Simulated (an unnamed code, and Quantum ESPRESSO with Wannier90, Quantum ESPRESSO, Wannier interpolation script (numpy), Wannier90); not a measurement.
# AgPt in the unnamed code and in Quantum ESPRESSO with Wannier90

The same cell of AgPt goes through two programs. Which numbers are robust?

Main program and level: unnamed code, and Quantum ESPRESSO with Wannier90; PBE, plane waves, spinors with spin–orbit coupling; Wannier interpolation.

### 1. The structure

Symmetry: P-6m2, No. 187, hexagonal system. The conventional cell has a = 2.783 Å, b = 2.783 Å, c = 4.795 Å, α = 90.00°, β = 90.00°, γ = 120.00°. Ag has 6 Ag at 2.78 Å and 6 Pt at 2.89 Å nearest. Pt has 6 Pt at 2.78 Å and 6 Ag at 2.89 Å nearest. Farther neighbours are not listed.

The cell is taken from the Materials Project. The cell comes from a database of computed structures and need not be a phase that has been made.

### 2. The state with spin–orbit coupling, the unnamed code

Without spin–orbit coupling the spin Hall conductivity of a non-magnetic crystal vanishes, so the run uses two-component states. It also sets the energy scale for the windows of the Wannier step. A path through the zone is solved too, as a test for the model.

Input file input.yaml:

```yaml
crystal:
  lattice:
    - [2.783046805, 0.0, 0.0]
    - [-1.3915234025, 2.4101892331, 0.0]
    - [0.0, 0.0, 4.79510668]
  atoms:
    - { symbol: Ag, position: [0.0, 0.0, 0.5] }
    - { symbol: Pt, position: [0.66666667, 0.33333333, 0.0] }
kpoints:
  mp_grid: { grid: [9, 9, 5] }
  band_path:
    path:
      - [0.0, 0.0, 0.0]
      - [0.5, 0.0, 0.0]
      - [0.3333333333, 0.3333333333, 0.0]
      - [0.0, 0.0, 0.0]
      - [0.0, 0.0, 0.5]
      - [0.5, 0.0, 0.5]
    npoints: 15
scf:
  occupations: { method: fermi_dirac, width: 0.05 }
  n_extra_bands: 17
  max_iter: 120
hamiltonian:
  xc: pbe
magnetization:
  noncollinear: true
  spin_orbit: true
output:
  write_bands: true
  eigenvalues: true
checkpoint:
  write: ck
```

Run with:

```
> dft run input.yaml --threads 2 --pin off --max-ram 6144MiB --backend cpu --events-out ev --progress --plain --runs-dir out
```

Numbers of over 12 decimals in the logs are rounded to 6 here.

The program printed:

```text
scf.n_extra_bands = 17 over 37 filled bands (N_el = 37.0): the run solves 54 bands
Engine: dft, aarch64-unknown-linux-gnu
Pseudopotentials: kind: paw_fr
Pseudopotential: Ag, paw_fr, valence charge 19, recommended cutoff 420 eV (normal), Ag.paw#standard-fr
Pseudopotential: Pt, paw_fr, valence charge 18, recommended cutoff 420 eV (normal), Pt.paw#standard-fr
Functional definition: PBE
[...]
k-point 0: bands = [... 33 lower, 17.4376, 18.9291, 18.9291, 19.2734, 19.2734, 19.6215, 19.6215, 24.1860, ... 13 higher]
  k-point 1: bands = [... 33 lower, 17.5292, 17.9023, 17.9023, 19.0248, 19.0248, 19.5788, 19.6292, 26.0198, ... 13 higher]
  k-point 2: bands = [... 33 lower, 17.1429, 17.6905, 17.6905, 18.9829, 18.9829, 19.5531, 19.5861, 29.3495, ... 13 higher]
  k-point 35: bands = [... 33 lower, 18.2155, 19.1652, 19.1908, 24.4450, 24.5368, 25.8336, 26.0422, 26.1512, ... 13 higher]
[key lines of the parts left out:]
SCF converged after 9 iterations
Magnetization: |M| = 0.0000 μB,  M = (+0.0000, +0.0000, +0.0000) μB
Free energy (F): -20150.609339 eV
Fermi energy:    19.886729 eV
```

It took 29 s on 2 threads of Arm Neoverse N1, shared host; peak memory 0.47 GiB; 57 s of CPU time.

Numbers from this step:

```
Fermi energy : 19.89 eV
```

The run, held to time reversal, converged; its Fermi energy lies at 19.89 eV on this program's zero.

### 3. The Wannier set

The dense sums are done on a tight-binding model made from this coarse mesh. The frozen window covers the Fermi energy, where the model has to be best; the outer window reaches high to give the trial orbitals states to project on.

Trial orbitals: Ag 5s, Ag 5p, Ag 4d, Pt 6s, Pt 6p and Pt 5d (36 spinor functions). The windows are counted from the Fermi energy of the run before: outer to 39.0 eV above it, frozen to 3.0 eV.

input.yaml, the sections that differ from step 2:

```yaml
kpoints:
  mp_grid: { grid: [9, 9, 5] }
checkpoint:
  read: ck
output:
  wannier:
    kmesh: [6, 6, 3]
    projections:
      - { species: Ag, l: s, shell: 5 }
      - { species: Ag, l: p, shell: 5 }
      - { species: Ag, l: d, shell: 4 }
      - { species: Pt, l: s, shell: 6 }
      - { species: Pt, l: p, shell: 6 }
      - { species: Pt, l: d, shell: 5 }
    seedname: w
    disentanglement: { window: [10.98, 58.94], frozen_window: [10.98, 22.89] }
# crystal, scf, hamiltonian, magnetization: as in step 2
```

The program printed:

```text
Ag: the file doesn't list 5p, so it is added from the neutral free atom; the dataset's partial waves leave at most 1.1e-2 of an orbital's norm unspanned inside its sphere
Pt: the file doesn't list 6p, so it is added from the neutral free atom; the dataset's partial waves leave at most 1.5e-2 of an orbital's norm unspanned inside its sphere
[...]
Crystal: 2 atoms, lattice volume = 32.164 Å³
[...]
k-point 0: bands = [... 33 lower, 17.4375, 18.9291, 18.9291, 19.2734, 19.2734, 19.6214, 19.6214, 24.1860, ... 13 higher]
  k-point 1: bands = [... 33 lower, 17.5292, 17.9023, 17.9023, 19.0247, 19.0247, 19.5787, 19.6291, 26.0198, ... 13 higher]
  k-point 2: bands = [... 33 lower, 17.1429, 17.6905, 17.6905, 18.9828, 18.9828, 19.5530, 19.5861, 29.3495, ... 13 higher]
  k-point 35: bands = [... 33 lower, 18.2155, 19.1652, 19.1907, 24.4450, 24.5368, 25.8336, 26.0422, 26.1512, ... 13 higher]
[key lines of the parts left out:]
SCF converged after 3 iterations
Magnetization: |M| = 0.0000 μB,  M = (+0.0000, +0.0000, +0.0000) μB
Free energy (F): -20150.609339 eV
Fermi energy:    19.886707 eV
```

Wall time 73 s (2 threads); peak memory 0.89 GiB.

The run wrote the overlaps, projections and energies for the next step.

### 4. Berry-phase sums

Now the model is summed over the zone. Several meshes show the convergence; the finer ones use the symmetry of the state to skip equivalent points.

A script picks the subspace from the projections, lowers the spread by a short descent, and takes spin and orbital operators from the orthonormalised projections. Pairs of states closer than 0.02 eV are damped in the spin and orbital sums (the key broadening serves the optics alone). Meshes are rounded to multiples of the Wannier mesh, and the results are averaged over the point group, which imposes its zeros and equalities. The tops of the windows are set anew from the energies on the Wannier mesh. 

Input file berry.in:

```
seed = w
model = projections
fermi_energy = 19.88673
temperature = 300
threads = 2
electrons = 21
meshes = 24 24 12  48 48 24  72 72 36
reduce_mesh = true
outer_window = 10.98 58.10
frozen_window = 10.98 22.89
subspace_iterations = 15
spread_steps = 150
start = atomic
broadening = 0.1
plane = -0.5 -0.0 -0.5  1 0 0  0 0 1
plane_points = 61
node_window = 0.2
node_mesh = 14
bands_file = bands.tsv
path = 0 0 0  0.5 0 0  0.33333333 0.33333333 0  0 0 0  0 0 0.5  0.5 0 0.5
check_window = 1.5
```

Run with:

```
> python berry.py berry.in
```

The program printed:

```text
Wannier interpolation of Berry-phase quantities

 bands 86, functions 36, k-points 108 (6 6 3), neighbours 8
 states in the outer window: 62 to 69; frozen: 20 to 24
 subspace: Omega_I = 27.8908 A^2 after 15 iterations; least singular value of the projections 7.68e-02; spread descent 150 steps; share on the trial orbitals 0.9905
 total spread 36.3640 A^2
   n      centre (A)                     spread (A^2)
   1   -0.2290   -0.4669    1.9582     1.1713
   2   -0.3162   -0.4630    2.0823     1.1529
   3   -0.1362   -0.4000    2.7927     1.0507
   4   -0.1010   -0.3614    2.8325     1.0393
   5    0.5174   -0.2936    2.3766     1.0775
   6    0.6212   -0.2976    2.2355     1.0902
[...]
sums are averaged over 24 operations of the point group (12 with time reversal)
 Fermi level of the model for 21 electrons at 300 K: 19.9052 eV (+18 meV from the typed one)

 bands on the path within 1.5 eV of the Fermi level: miss against the run's own, r.m.s. 9.6 meV, largest 40 meV (682 levels)
 model ready after 59 s

 anomalous Hall conductivity at the Fermi level (S/cm)
   mesh            T = 0: yz          zx          xy    |  T: yz          zx          xy       seconds   points summed
   24   24   12          0.0         0.0         0.0  |         0.0         0.0         0.0      17.7      6912
   48   48   24          0.0         0.0         0.0  |         0.0         0.0         0.0      13.7      5400
   72   72   36          0.0         0.0         0.0  |         0.0         0.0         0.0      36.4     14364
 mesh 24 24 12: spin Hall z:xy x:yz y:zx    1007.1     847.2    1082.7; orbital    2405.6   -1818.0    -606.3; Nernst   0.000   0.000   0.000
 mesh 48 48 24: spin Hall z:xy x:yz y:zx    1225.1     893.4    1090.2; orbital    2416.7   -1820.3    -620.2; Nernst   0.000   0.000   0.000
 mesh 72 72 36: spin Hall z:xy x:yz y:zx    1117.7     931.8    1100.7; orbital    2305.8   -1795.0    -619.6; Nernst   0.000   0.000   0.000
 largest part removed by the averaging on the shifted mesh 24 24 12 (noise of model and mesh): ahc 27, shc 399, ohc 109

 at the Fermi level, T = 300 K: states below 20.997, density of states 0.901 /eV a cell
[...]
plasma energies xx yy zz (eV):    6.860    6.860    4.659
[...]
spin Hall conductivity ((hbar/e) S/cm); rows current, columns field
   x         0.0        0.0        0.0
             0.0        0.0      931.8
             0.0    -1100.7        0.0
   y         0.0        0.0     -931.8
             0.0        0.0        0.0
          1100.7        0.0        0.0
   z         0.0     1117.7        0.0
         -1117.7        0.0        0.0
             0.0        0.0        0.0
 orbital (atom-centred) Hall conductivity ((hbar/e) S/cm); rows current, columns field
   x         0.0        0.0        0.0
             0.0        0.0    -1795.0
             0.0      619.6        0.0
   y         0.0        0.0     1795.0
             0.0        0.0        0.0
          -619.6        0.0        0.0
   z         0.0     2305.8        0.0
         -2305.8        0.0        0.0
             0.0        0.0        0.0
[...]
curvature map on 61 x 61 points: largest |Omega| x y z (A^2)      369.6      183.2       36.3

 touching points of neighbouring bands within 0.2 eV: 3 found (3 s; the search isn't exhaustive)
    k (fractional)              lower band  E-EF (eV)  Chern number
   0.1492   0.2287   0.0068       21      -0.042 line or unresolved
  -0.2333   0.3748   0.0051       21      -0.077 line or unresolved
   0.0190   0.3275  -0.4966       23       0.046 line or unresolved

 done after 141 s
```

Elapsed: 2.4 min, on 2 threads; peak memory 0.53 GiB.

The model follows the run's bands within 1.5 eV of the Fermi energy to 9.6 meV r.m.s. and 40 meV at worst, inside the 50 and 400 meV that were set as limits.

On the meshes from coarse to fine the spin Hall component z:xy at 300 K reads 1007, 1225 and 1118 (hbar/e) S/cm. The last step changes it by about 10 %.

T = 300 K, mesh [72, 72, 36]. The spin Hall conductivity by shift of the Fermi energy, zero at the neutral filling; values in (hbar/e) S/cm:

```
shift of the Fermi energy (eV)   z:xy  x:yz   y:zx
                         -1.50   -256  -402    297
                         -1.40     -4  -108    323
                         -1.30    410   276    448
                         -1.20    732   850    249
                         -1.10    775  1499  -12.4
                         -1.00    206   770   -4.4
                         -0.90   -296   305    460
                         -0.80  -89.7   613    673
                         -0.65    742   941    653
                         -0.55   1012   952    623
                         -0.45   1112  1036    604
                         -0.35   1320  1098    782
                         -0.25   1227  1172    918
                         -0.15   1145  1000   1027
                         -0.05   1163  1036   1074
                          0.00   1118   932   1101
                          0.05    928   949   1139
                          0.15   1042   857   1091
                          0.25    873   881   1087
                          0.35   1008   786    998
                          0.45    873   746    966
                          0.55   1055   660    849
                          0.65    727   590    691
                          0.80    349   489    620
                          0.90    167   426    600
                          1.00   51.2   382    535
                          1.10  -56.5   317    574
                          1.20    -66   212    533
                          1.30   -109   173    524
                          1.40  -84.1   106    458
                          1.50   -109  68.5    443
```

### 5. Self-consistent run, Quantum ESPRESSO

The second program starts from the same cell.

Input file scf.in:

```
&control
  calculation = 'scf', prefix = 'w', outdir = './tmp', pseudo_dir = './pseudo'
/
&system
  ibrav = 0, nat = 2, ntyp = 2
  ecutwfc = 71
  occupations = 'smearing', smearing = 'fd', degauss = 0.003675
  nbnd = 55
  noncolin = .true., lspinorb = .true.
/
&electrons
  conv_thr = 1e-09, mixing_beta = 0.4, mixing_mode = 'plain', electron_maxstep = 100
/
CELL_PARAMETERS angstrom
 2.78304681 0.00000000 0.00000000
 -1.39152340 2.41018923 0.00000000
 0.00000000 0.00000000 4.79510668
ATOMIC_SPECIES
 Ag 1.0 Ag.upf
 Pt 1.0 Pt.upf
ATOMIC_POSITIONS crystal
 Ag 0.00000000 0.00000000 0.50000000
 Pt 0.66666667 0.33333333 0.00000000
K_POINTS automatic
 9 9 5 0 0 0
```

Run with:

```
> OMP_NUM_THREADS=1 mpirun -n 2 pw.x -nk 2 -in scf.in > scf.out
```

The program printed:

```text
[excerpt: banner, timings and solver notes left out]
Program PWSCF v.7.5 starts
     bravais-lattice index     =            0
     lattice parameter (alat)  =       5.2592  a.u.
     unit-cell volume          =     217.0534 (a.u.)^3
     number of atoms/cell      =            2
     number of atomic types    =            2
     number of electrons       =        37.00
     number of Kohn-Sham states=           55
[...]
Called by electrons:
     Called by c_bands:
     Called by *egterg:
     Called by h_psi:
     General routines
     Parallel routines
=------------------------------------------------------------------------------=
   JOB DONE.
=------------------------------------------------------------------------------=
=------------------------------------------------------------------------------=
   JOB DONE.
=------------------------------------------------------------------------------=
[key lines of the parts left out:]
!    total energy              =    -571.63988659 Ry
the Fermi energy is    20.0128 ev
convergence has been achieved in  11 iterations
```

Numbers from this step:

```yaml
fermi_energy: 20.01 eV
```

The run, held to time reversal, converged; its Fermi energy lies at 20.01 eV on this program's zero.

### 6. States on the Wannier mesh

This interface needs every point of a uniform mesh, without symmetry, and many empty states for the outer window.

Input file nscf.in:

```
&control
  calculation = 'nscf', prefix = 'w', outdir = './tmp', pseudo_dir = './pseudo', verbosity = 'low'
/
&system
  ibrav = 0, nat = 2, ntyp = 2
  ecutwfc = 71
  occupations = 'smearing', smearing = 'fd', degauss = 0.003675
  nbnd = 90
  noncolin = .true., lspinorb = .true.
  nosym = .true., noinv = .true.
/
&electrons
  conv_thr = 1e-09, mixing_beta = 0.4, mixing_mode = 'plain', electron_maxstep = 100, diago_full_acc = .true.
/
CELL_PARAMETERS angstrom
 2.78304681 0.00000000 0.00000000
 -1.39152340 2.41018923 0.00000000
 0.00000000 0.00000000 4.79510668
ATOMIC_SPECIES
 Ag 1.0 Ag.upf
 Pt 1.0 Pt.upf
ATOMIC_POSITIONS crystal
 Ag 0.00000000 0.00000000 0.50000000
 Pt 0.66666667 0.33333333 0.00000000
K_POINTS crystal
108
 0.0000000000 0.0000000000 0.0000000000 0.00925926
 0.0000000000 0.0000000000 0.3333333333 0.00925926
 0.0000000000 0.0000000000 0.6666666667 0.00925926
 ... (the rest of the uniform mesh)
```

Run with:

```
> OMP_NUM_THREADS=1 mpirun -n 2 pw.x -nk 2 -in nscf.in > nscf.out
```

The program printed:

```text
[excerpt: banner, timings and solver notes left out]
[banner, memory and clock lines left out]
     bravais-lattice index     =            0
     lattice parameter (alat)  =       5.2592  a.u.
     unit-cell volume          =     217.0534 (a.u.)^3
     number of atoms/cell      =            2
     number of atomic types    =            2
     number of electrons       =        37.00
     number of Kohn-Sham states=           90
     kinetic-energy cutoff     =      71.0000  Ry
     charge density cutoff     =     284.0000  Ry
[...]
Dense  grid:    17563 G-vectors     FFT dimensions: (  30,  30,  50)
     The potential is recalculated from file :
     ./tmp/w.save/charge-density
     Starting wfcs are   40 randomized atomic wfcs +   50 random wfcs
     Band Structure Calculation
     End of band structure calculation
     Number of k-points >= 100: set verbosity='high' to print the bands.
     the Fermi energy is    19.9354 ev
     (compare with:    20.0128 eV, computed in scf)
     XML data file, pseudopotentials, collected wavefunctions
```

### 7. The interface to Wannier90

Overlaps between neighbouring points give spreads and the position operator; the spin matrices serve the spin current.

Input file pw2wan.in:

```
&inputpp
  outdir = './tmp', prefix = 'w', seedname = 'w'
  write_mmn = .true., write_amn = .true., write_spn = .true., spn_formatted = .true.
/
```

Run with:

```
> OMP_NUM_THREADS=1 mpirun -n 2 pw2wannier90.x -in pw2wan.in > pw2wannier90.out
```

The program printed:

```text
[excerpt: banner, timings and solver notes left out]
[banner, memory and clock lines left out]
     Reading nscf_save data
     ./tmp/w.save/
     IMPORTANT: XC functional enforced from input :
     Exchange-correlation= PBE
                           (   1   4   3   4   0   0   0)
     Any further DFT definition will be discarded
     Please, verify this is what you really want
     Reading collected, re-writing distributed wavefunctions
      Spin CASE ( non-collinear )
  Wannier mode is: standalone
  -----------------
  *** Reading nnkp
  -----------------
[...]
0.000000    0.000000    0.861485  1  1  1    1.000000
[... cut ...]
  *** Compute  A projections
  Number of local k points =      108
  AMN calculated
  ---------------
  *** Compute  M
  ---------------
  Number of local k points =      108
  MMN calculated
  ------------------
  *** Compute  Spin
  ------------------
  Number of local k points =      108
  SPIN calculated
  *** Orbital terms are not computed
  *** SHC terms are not computed
  ----------------
  *** Write bands
  ----------------
  *** Plot info is not printed
  *** Parity info is not printed
  ------------
  *** Stop pp
  ------------
     Internal routines:
     Internal routines:
```

### 8. Subspace and localisation

Wannier90 first disentangles the subspace, then fixes the gauge.

Input file w.win:

```
num_wann = 36
num_bands = 74
exclude_bands = 1-16
dis_win_max = 60.57
dis_froz_max = 23.01
dis_num_iter = 200
dis_conv_tol = 1e-7
dis_mix_ratio = 0.8
num_iter = 200
conv_tol = 1e-6
conv_window = 4
num_print_cycles = 50
guiding_centres = true
spinors = true
spn_formatted = true
write_u_matrices = true
begin projections
f=0.000000,0.000000,0.500000:s;p;d
f=0.666667,0.333333,0.000000:s;p;d
end projections
begin unit_cell_cart
ang
 2.78304681 0.00000000 0.00000000
 -1.39152340 2.41018923 0.00000000
 0.00000000 0.00000000 4.79510668
end unit_cell_cart
begin atoms_frac
Ag 0.00000000 0.00000000 0.50000000
Pt 0.66666667 0.33333333 0.00000000
end atoms_frac
mp_grid = 6 6 3
begin kpoints
 0.0000000000 0.0000000000 0.0000000000
 0.0000000000 0.0000000000 0.3333333333
 0.0000000000 0.0000000000 0.6666666667
 ... (the rest of the uniform mesh)
end kpoints
```

Run with:

```
> OMP_NUM_THREADS=1 mpirun -n 2 wannier90.x w > wannier90.out
```

The program printed:

```text
[excerpt: banners, tables of k-points and intermediate centres left out]
                                    SYSTEM
                                    ------
                              Lattice Vectors (Ang)
                    a_1     2.783047   0.000000   0.000000
                    a_2    -1.391523   2.410189   0.000000
                    a_3     0.000000   0.000000   4.795107
                   Unit Cell Volume:      32.16399  (Ang^3)
                        Reciprocal-Space Vectors (Ang^-1)
                    b_1     2.257664   1.303463  -0.000000
[...]
 All done: wannier90 exiting
```

Wannier90's subspace iteration was stopped at its cap, which is common practice; the check of the interpolation is the first test of the model.

This step gave:

* gauge-invariant spread: 26.89 Å²
* diagonal spread: 0.009047 Å²
* off-diagonal spread: 7.470 Å²
* total spread: 34.37 Å²

Interpolated by postw90 (geninterp) along a path through the zone, the model misses the run's bands near the Fermi energy by 16 meV r.m.s. (68 meV at most).

[end of part 1 of 2]

[Logs and program files are shortened in this print: banners, set-up blocks, solver, clock and traceback lines can be left out without a mark of their own.]

[Logs are printed without paths, hosts, clocks, repeated set-up lines and the standing remarks that a program may print on its own settings, such as how far it seeks lower states.]

[Hosts, paths, dates, database ids (printed as entryN), source tags and the programs' standing remarks are cut or masked in the printed files.]

[Where a cell is said to come from a database of computed structures, the database is the Materials Project.]

[Lattice constants of own cells that a recipe calls measured were typed without a cited source.]
